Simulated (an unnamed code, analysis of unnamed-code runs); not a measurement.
# A hop of Na in NaS (P6_3/mmc), charge 0, part 2 of 3

How high is the barrier when Na changes place in NaS (P6_3/mmc)? The case: V_Na hop (4.5 Å), charge 0, in a cell of 32 host atoms with 1 Na taken out.

unnamed code; plane-wave PAW DFT, PBEsol; nudged elastic band between two relaxed defect structures.

So far: Set-up; Relaxation of the start point, charge 0.

### Step 3. Relaxation of the end point, charge 0

Level of this step: plane-wave PAW DFT, PBEsol; relaxation of all atoms of a defect supercell (unnamed code).

The end point is relaxed in the same cell and settings, so that the two energies compare.

q0_M1.end/input.yaml

```yaml
crystal:
  lattice:
    - [8.91764405, 0.0, 0.0]
    - [-4.45882202, 7.72290629, 0.0]
    - [0.0, 0.0, 10.06536412]
  atoms:
    - { symbol: Na, position: [0.0, 0.0, 0.0] }
    - { symbol: Na, position: [0.0, 0.0, 0.5] }
[... 4 atom lines left out ...]
    - { symbol: S, position: [0.33333333, 0.16666667, 0.3574623] }
[... 2 atom lines left out ...]
    - { symbol: Na, position: [-0.5, 0.5, 0.5] }
[... 2 atom lines left out ...]
    - { symbol: S, position: [0.16666667, 0.83333333, 0.6425377] }
[... 5 atom lines left out ...]
    - { symbol: Na, position: [0.66666667, 0.33333333, 0.25] }
[... 1 atom line left out ...]
    - { symbol: S, position: [0.66666667, 0.33333333, 0.6425377] }
[... 1 atom line left out ...]
    - { symbol: S, position: [0.83333333, 0.16666667, 0.3574623] }
    - { symbol: S, position: [0.66666667, 0.33333333, 0.8574623] }
[... 2 atom lines left out ...]
    - { symbol: Na, position: [0.83333333, 0.66666667, 0.75] }
    - { symbol: S, position: [0.66666667, 0.83333333, 0.6425377] }
    - { symbol: S, position: [0.83333333, 0.66666667, 0.1425377] }
    - { symbol: S, position: [0.83333333, 0.66666667, 0.3574623] }
    - { symbol: S, position: [0.66666667, 0.83333333, 0.8574623] }
basis:
  ecutwfc: 420
  xc_grid: 2
hamiltonian:
  xc: pbesol
kpoints:
  mp_grid: { grid: [1, 1, 1], shift: [0.25, 0.25, 0.25] }
magnetization:
  spin_polarized: true
  initial_magnetization: 1
  spin_locking: { lock_magnetization: hard }
scf:
  occupations: { method: fixed }
  max_iter: 60
output:
  forces: true
relax:
  f_tol: 0.015
  max_steps: 70
  random_displacement: { amplitude: 0.03, seed: 4244 }
```

Launch:

```console
$ dft run input.yaml --threads 4 --pin off --max-ram 7536MiB --backend cpu --events-out ev --progress --plain --runs-dir out
```

Numbers of over 12 decimals in the logs are rounded to 6 here.

Log:

```text
[...]
Crystal: 31 atoms, lattice volume = 693.203 Å³
Basis set: ecut = 420 eV, 13539 PW (Γ), exchange–correlation on 120×120×144 points (8 copies of the dense FFT grid, shifted against one another)
Bands: 147, of which v1, the nominal top of the filled ones, is band 116 counted from 1 (115 counted from 0)
Symmetry: 1 space group operations
k-points: 1
[...]
Starting moments: Σ|m| = 1 μB on 31 of 31 sites
[...]
SCF iter   1: F=—  HF=-36329.066636 eV  |F-HF|=—  |Δ(HF+E_count)|=         —  Δρ=2.80e-2 (↑2.49e-2 ↓2.80e-2)  dr2=1.91e1  dr2_m=4.83e-2  M=1.000 μB ∫|m|=1.018 μB  β_m=0.30  ethr=3.10e-3  ⟨swp⟩=5.0  Hψ=964  notcnv=0  defer=46
[...]
- { symbol: S, position: [0.170712, 0.330433, 0.858960] }
    - { symbol: Na, position: [-0.000116, 0.499493, 0.000171] }
    - { symbol: Na, position: [-0.500251, 0.499872, 0.499889] }
    - { symbol: Na, position: [0.160364, 0.826984, 0.261936] }
    - { symbol: Na, position: [0.327105, 0.660265, 0.738166] }
    - { symbol: S, position: [0.170836, 0.838292, 0.646387] }
    - { symbol: S, position: [0.332739, 0.668321, 0.140237] }
    - { symbol: S, position: [0.340451, 0.673206, 0.353662] }
    - { symbol: S, position: [0.169317, 0.832845, 0.859845] }
[...]
- { symbol: Na, position: [0.839577, 0.172543, 0.738149] }
[...]
- { symbol: Na, position: [0.499861, 0.499622, 0.000207] }
    - { symbol: Na, position: [0.663983, 0.836547, 0.246708] }
    - { symbol: Na, position: [0.839149, 0.659189, 0.737557] }
    - { symbol: S, position: [0.667936, 0.830734, 0.637250] }
    - { symbol: S, position: [0.829238, 0.668949, 0.141307] }
    - { symbol: S, position: [0.826581, 0.673965, 0.354291] }
    - { symbol: S, position: [0.669386, 0.831453, 0.850746] }
[key lines of the parts left out:]
SCF converged after 2 iterations
Magnetization: 1.0000 μB (116.0000 up, 115.0000 down)
Free energy (F): -36321.152622 eV
Fermi energy:    3.397835 (↑ 3.391119, ↓ 3.397835) eV
```

Wall time 30 s (4 threads of Arm Neoverse V2, shared host); peak memory 1.2 GiB; 2 min of CPU time.

Step by step:

```csv
step,energy less that of the first step (eV),largest force component (eV/Å)
1,0.0000,0.4000
2,-0.1380,0.2567
3,-0.1633,0.1195
4,-0.1683,0.0112
5,-0.1683,0.0112
```

The atoms that moved most (Å, from the sites as typed, ahead of the random displacement, the mean shift of all atoms taken out):

```csv
atom,dx,dy,dz,length
Na27,0.085,-0.055,-0.126,0.162
Na3,-0.086,0.054,0.123,0.160
Na19,0.027,0.049,0.125,0.137
Na20,0.030,0.048,-0.120,0.133
Na12,-0.027,-0.047,-0.120,0.132
Na11,-0.028,-0.046,0.119,0.131
S30,-0.093,0.059,-0.033,0.115
S5,0.094,-0.056,0.033,0.114
```

Neighbours of Na10 at the end:

```csv
atom,distance (Å)
S28,2.905
S7,2.906
S5,2.919
S30,2.920
S15,2.961
S21,2.964
Na19,3.513
Na12,3.517
Na3,3.550
Na27,3.550
```

Read from the output:

```
free energy                                                                                       : -36321.1526 eV
total moment                                                                                      : 1 μB
integral of the absolute spin density                                                             : 1.061 μB
spin contamination                                                                                : 5.63e-4
largest move from the ideal geometry of this structure, a common shift of the far atoms taken out : 0.1658 Å
```

The relaxation gained 0.168 eV and ended with a largest force component of 0.011 eV/Å. The end lies within 1 meV of the start.

(Continued in part 3 of 3.)

[Logs are printed without paths, hosts, clocks, repeated set-up lines and the standing remarks that a program may print on its own settings, such as how far it seeks lower states.]

[Hosts, paths, dates, database ids (printed as entryN), source tags and the programs' standing remarks are cut or masked in the printed files.]
